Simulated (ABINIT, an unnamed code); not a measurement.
# YbP (Fm-3m): phonons and their coupling to the electrons, part 2 of 2

Wanted: the coupling constant λ of YbP (Fm-3m) at ambient pressure.

ABINIT 10.8.3; DFT PBE, scalar-relativistic, plane waves, PseudoDojo norm-conserving, 4f in core pseudopotentials.

So far, electron-phonon coupling constant: step 10 (coupling on the Fermi surface) 0.128; step 11 (integration Gaussian, broadening 0.005 Ha) 0.149. Also logarithmic mean frequency weighted by the coupling (K): step 10 324; step 11 319. The relaxed cell has a = 5.551 Å (conventional setting).

**12. Coupling on the Fermi surface**

The same sum with Gaussians of 0.27 eV shows how far λ hangs on the way of summing.

eph.abi

```
# electron-phonon driver
optdriver 7
eph_task 1
getwfk_filepath "nscfo_WFK"
getddb_filepath "all_DDB"
getdvdb_filepath "all_DVDB"
ddb_ngqpt 4 4 4
eph_intmeth 1
eph_fsmear 0.01
eph_fsewin 0.15
symdynmat 0
dipdip 0
dipquad 0
quadquad 0
ph_ngqpt 12 12 12
ph_nqshift 1
ph_qshift 0.0 0.0 0.0
ph_intmeth 1
ph_smear 3.0 meV
ph_ndivsm 8
ph_nqpath 3
ph_qpath 
    0.0 0.0 0.0
    0.5 0.0 0.5
    0.625 0.25 0.625
prtphdos 0

# basis, mesh and filling
ecut 19.0
ngkpt 16 16 16
nshiftk 1
shiftk 0.0 0.0 0.0
istwfk *1
occopt 7
tsmear 0.01
nband 14
nstep 100
diemac 1000000.0
prtebands 0
prtgsr 0

# cell and atoms
acell 7.417777994 7.417777994 7.417777994
rprim 
    0.0 0.7071067812 0.7071067812
    0.7071067812 0.0 0.7071067812
    0.7071067812 0.7071067812 0.0
ntypat 2
znucl 70 15
natom 2
typat 1 2
xred 
    0.5 0.5 0.5
    0.0 0.0 0.0
pp_dirpath "./pseudo"
pseudos "Yb.upf, P.upf"
```

Run with:

```
> OMP_NUM_THREADS=1 mpirun -n 8 abinit eph.abi > eph.log
```

This step gave:

```
electron-phonon coupling constant                   : 0.1521
logarithmic mean frequency weighted by the coupling : 315.8 K
```

Couplings of single modes at the solved wavevectors; frequencies and widths converted from Hartree. Mode couplings, the first 40 of 45 rows:

| q (fractions) | mode | frequency (cm⁻¹) | lambda | linewidth (GHz) |
| --- | --- | --- | --- | --- |
| 0 0 0 | 4 | 236 | 0.0856 | 9.47 |
| 0 0 0 | 5 | 236 | 0.0856 | 9.47 |
| 0 0 0 | 6 | 236 | 0.0856 | 9.47 |
| 0.25 0 0 | 1 | 70 | 0.0033 | 0.03 |
| 0.25 0 0 | 2 | 70 | 0.0033 | 0.03 |
| 0.25 0 0 | 3 | 105.3 | 0.0163 | 0.36 |
| 0.25 0 0 | 4 | 247.3 | 0.0044 | 0.53 |
| 0.25 0 0 | 5 | 247.3 | 0.0044 | 0.53 |
| 0.25 0 0 | 6 | 304.6 | 0.0256 | 4.72 |
| 0.5 0 0 | 1 | 96.2 | 0 | 0 |
| 0.5 0 0 | 2 | 96.2 | 0 | 0 |
| 0.5 0 0 | 3 | 155.5 | 0 | 0 |
| 0.5 0 0 | 4 | 256.9 | 0 | 0 |
| 0.5 0 0 | 5 | 256.9 | 0 | 0 |
| 0.5 0 0 | 6 | 317.3 | 0 | 0 |
| 0.25 0.25 0 | 1 | 61.2 | 0.0103 | 0.08 |
| 0.25 0.25 0 | 2 | 61.2 | 0.0103 | 0.08 |
| 0.25 0.25 0 | 3 | 111.8 | 0.0648 | 1.61 |
| 0.25 0.25 0 | 4 | 248.3 | 0.1963 | 24.04 |
| 0.25 0.25 0 | 5 | 248.3 | 0.1963 | 24.04 |
| 0.25 0.25 0 | 6 | 294 | 0.0554 | 9.51 |
| 0.5 0.25 0 | 1 | 91.2 | 0.0034 | 0.06 |
| 0.5 0.25 0 | 2 | 99 | 9.00e-4 | 0.02 |
| 0.5 0.25 0 | 3 | 124.8 | 0.0012 | 0.04 |
| 0.5 0.25 0 | 4 | 254.8 | 0.0261 | 3.36 |
| 0.5 0.25 0 | 5 | 272.2 | 0.0028 | 0.41 |
| 0.5 0.25 0 | 6 | 299.4 | 0.002 | 0.36 |
| -0.25 0.25 0 | 1 | 81.9 | 1.00e-4 | 0 |
| -0.25 0.25 0 | 2 | 95.5 | 0 | 0 |
| -0.25 0.25 0 | 3 | 135 | 0.0014 | 0.05 |
| -0.25 0.25 0 | 4 | 259.9 | 0.0017 | 0.23 |
| -0.25 0.25 0 | 5 | 268.4 | 1.00e-4 | 0.01 |
| -0.25 0.25 0 | 6 | 305.3 | 0.0012 | 0.23 |
| 0.5 0.5 0 | 1 | 83.4 | 0.0512 | 0.71 |
| 0.5 0.5 0 | 2 | 83.4 | 0.0512 | 0.71 |
| 0.5 0.5 0 | 3 | 104.1 | 0.0239 | 0.51 |
| 0.5 0.5 0 | 4 | 246.9 | 0.6739 | 81.62 |
| 0.5 0.5 0 | 5 | 246.9 | 0.6739 | 81.62 |
| 0.5 0.5 0 | 6 | 288 | 0.0244 | 4.03 |
| -0.25 0.5 0.25 | 1 | 95.6 | 0.0121 | 0.22 |

The run also writes an interpolated α²F; it is smeared by 3 meV, which distorts soft spectra, and is not used here.

λ sums to 0.15 on the q mesh, where the acoustic modes at Γ count as zero, against 0.13 by tetrahedra; the strongest single coupling, 0.67, is that of mode 4 at q = (0.5 0.5 0).

**13. The ways of summing compared**

On a dense enough mesh, tetrahedra and narrow Gaussians give the same coupling.

λ by way of summing:

| Fermi-surface sums | lambda (q mesh) | ω_log (K) |
| --- | --- | --- |
| tetrahedra | 0.1277 | 323.7 |
| Gaussian 0.005 Ha | 0.1492 | 319.4 |
| Gaussian 0.01 Ha | 0.1521 | 315.8 |

On the q mesh λ spans 0.13 to 0.15, the two Gaussian sums agreeing with each other and not with the tetrahedra, so it is not settled.

**14. Cross-check with the unnamed code**

A second program on the same cell, potentials, cutoff and meshes tests the implementation of the phonon response, not its convergence. Its couplings are summed in its own way.

This step: DFT PBE, scalar-relativistic, plane waves, norm-conserving pseudopotentials, 4f in core (unnamed code).

input.yaml

```yaml
crystal:
  lattice:
    - [0.0, 2.7756197326, 2.7756197326]
    - [2.7756197326, 0.0, 2.7756197326]
    - [2.7756197326, 2.7756197326, 0.0]
  atoms:
    - { symbol: Yb, position: [0.5, 0.5, 0.5] }
    - { symbol: P, position: [0.0, 0.0, 0.0] }
kpoints:
  mp_grid: { grid: [8, 8, 8] }
hamiltonian:
  xc: pbe
  pseudopotentials:
    kind: nc
    paw: { Yb: "pseudopotentials/pbe/nc/lanthanide_3plus/Yb.nc.paw" }
    accuracy: standard
scf:
  occupations: { method: gaussian, width: 0.27211 }
output:
  eigenvalues: true
basis:
  ecutwfc: 517.016
phonons:
  method: dfpt
  qmesh: [4, 4, 4]
  temperatures: { t_max: 1000, t_step: 50 }
  qpath:
    path:
      - [[0.0, 0.0, 0.0], [0.5, 0.0, 0.5], [0.625, 0.25, 0.625]]
      - [[0.375, 0.375, 0.75], [0.0, 0.0, 0.0], [0.5, 0.5, 0.5], [0.5, 0.25, 0.75], [0.5, 0.0, 0.5]]
    npoints: 10
  electrical_resistivity: { temperatures: [77, 300], mesh: [16, 16, 16] }
```

Run with:

```
> dft run input.yaml --threads 8 --pin off --max-ram 16384MiB --backend cpu --events-out ev --progress --plain --runs-dir out
```

Run time: 1.8 min. Hardware: 8 threads; peak memory 4.9 GiB.

Numbers from this step:

```yaml
sum_rule_residual_before_enforcement: 6.27e-5 eV/Å²
mean_frequency: 185.5 cm⁻¹
debye_temperature_second_moment: 383 K
logarithmic_mean_frequency: 160.9 cm⁻¹
electron_phonon_coupling_constant: 0.1106
logarithmic_mean_frequency_weighted_by_the_coupling: 290.8 K
highest_optical_zone_centre_mode_no_lo_to_term: 236.0 cm⁻¹
lowest_optical_zone_centre_mode: 236.0 cm⁻¹
zero_point_energy_per_atom: 34.49 meV
vibrational_entropy_at_300_k: 32.39 J/(mol atoms K)
```

The alpha^2 F has structure finer than the step of the table below, so its rows give means over 1 meV, whole bins alone (the curve runs from 0.077 to 39.2 meV). Peaks (meV: height): 31.3: 0.820.

Table of alpha^2 F by phonon energy; means over each step:

| phonon energy (meV) | alpha^2 F |
| --- | --- |
| 1 | 1.2e-5 |
| 2 | 2.8e-4 |
| 3 | 0.00117 |
| 4 | 0.00231 |
| 5 | 0.00321 |
| 6 | 0.00410 |
| 7 | 0.00531 |
| 8 | 0.00575 |
| 9 | 0.00574 |
| 10 | 0.0131 |
| 11 | 0.0170 |
| 12 | 0.00857 |
| 13 | 0.00600 |
| 14 | 0.00921 |
| 15 | 0.00614 |
| 16 | 0.00187 |
| 17 | 3.2e-4 |
| 18 | 0 |
| 19 | 0 |
| 20 | 0 |
| 21 | 0 |
| 22 | 0 |
| 23 | 0 |
| 24 | 0 |
| 25 | 0 |
| 26 | 0 |
| 27 | 0 |
| 28 | 0 |
| 29 | 0.0368 |
| 30 | 0.0837 |
| 31 | 0.576 |
| 32 | 0.355 |
| 33 | 0.149 |
| 34 | 0.0810 |
| 35 | 0.0492 |
| 36 | 0.0759 |
| 37 | 0.0484 |
| 38 | 0.00265 |

**15. The two compared: ABINIT PseudoDojo and the unnamed code, PseudoDojo**

Worked out from the results:

```
root-mean-square difference             : 0.02 cm⁻¹
largest difference                      : 0.03 cm⁻¹
root-mean-square difference on the path : 0 cm⁻¹
largest difference on the path          : 0.1 cm⁻¹
```

The two runs side by side. Further quantities:

| quantity | ABINIT PseudoDojo | unnamed code, PseudoDojo |
| --- | --- | --- |
| λ | 0.1277 | 0.111 |
| ω_log (K) | 323.7 | 290.8 |

The interpolated bands of the two lie on top of each other.

At the solved wavevectors the largest difference (acoustic modes at Γ apart) is 0.009 % of the highest mode; λ differs by 15 %.

**16. Summary of results**

```
space group after relaxation                                       : Fm-3m
volume per atom                                                    : 21.4 Å³
highest optical zone-centre mode (no LO-TO term)                   : 236 cm⁻¹
q mesh                                                             : 4×4×4
lowest mode on the q mesh (acoustic ones at the zone centre apart) : 61.2 cm⁻¹
zero-point energy per atom                                         : 34.5 meV
heat capacity at 300 K                                             : 23.1 J/(mol atoms K)
vibrational entropy at 300 K                                       : 32.3 J/(mol atoms K)
electron-phonon coupling constant                                  : 0.128
logarithmic mean frequency weighted by the coupling                : 323.7 K
density of states at the Fermi level                               : 0.170 states/eV/cell
imaginary modes on the q mesh                                      : none
largest difference from the unnamed code, PseudoDojo                         : 0.03 cm⁻¹
```

These meshes don't fix the electron-phonon coupling of YbP (Fm-3m): λ on the q mesh runs from 0.13 to 0.15 with the way of summing, weak coupling throughout. YbP (Fm-3m) is dynamically stable on the 4×4×4 mesh; its spectrum reaches 319 cm⁻¹. At the PBE level the optical modes of YbP (Fm-3m) at the zone centre lie at 236 cm⁻¹. The base run prints -3.6 GPa, mostly the error of a finite basis; the relaxation, with a smoothed and higher cutoff, had brought the cell to rest. An error of this size shows a cutoff that is short for these files. λ is 0.13 by tetrahedra on the dense mesh and 0.11 by the unnamed code's sums without a broadening; neither is converged in the meshes. ABINIT PseudoDojo and the unnamed code, PseudoDojo agree to 0.03 cm⁻¹ (0.009 % of the highest mode compared) on all solved modes but the acoustic ones at Γ, without the LO-TO term. These are harmonic frequencies at zero temperature: anharmonic shifts and linewidths and thermal expansion are left out. Spin-orbit coupling is left out, which can matter for the heavy elements here. In a metal the frequencies hang on the k mesh and the smearing, most of all near Kohn anomalies. The 4f electrons are frozen in the core as for a trivalent ion, so their moments and any magnetic order are left out. The unnamed code warns that the cutoff lies 24 % under the one recommended for these files; agreement at one cutoff is not convergence.

[Host names and launcher messages were left out of these logs when they were recorded.]

[Logs are printed without paths, hosts, clocks, repeated set-up lines and the standing remarks that a program may print on its own settings, such as how far it seeks lower states.]

[Hosts, paths, dates, database ids (printed as entryN), source tags and the programs' standing remarks are cut or masked in the printed files.]
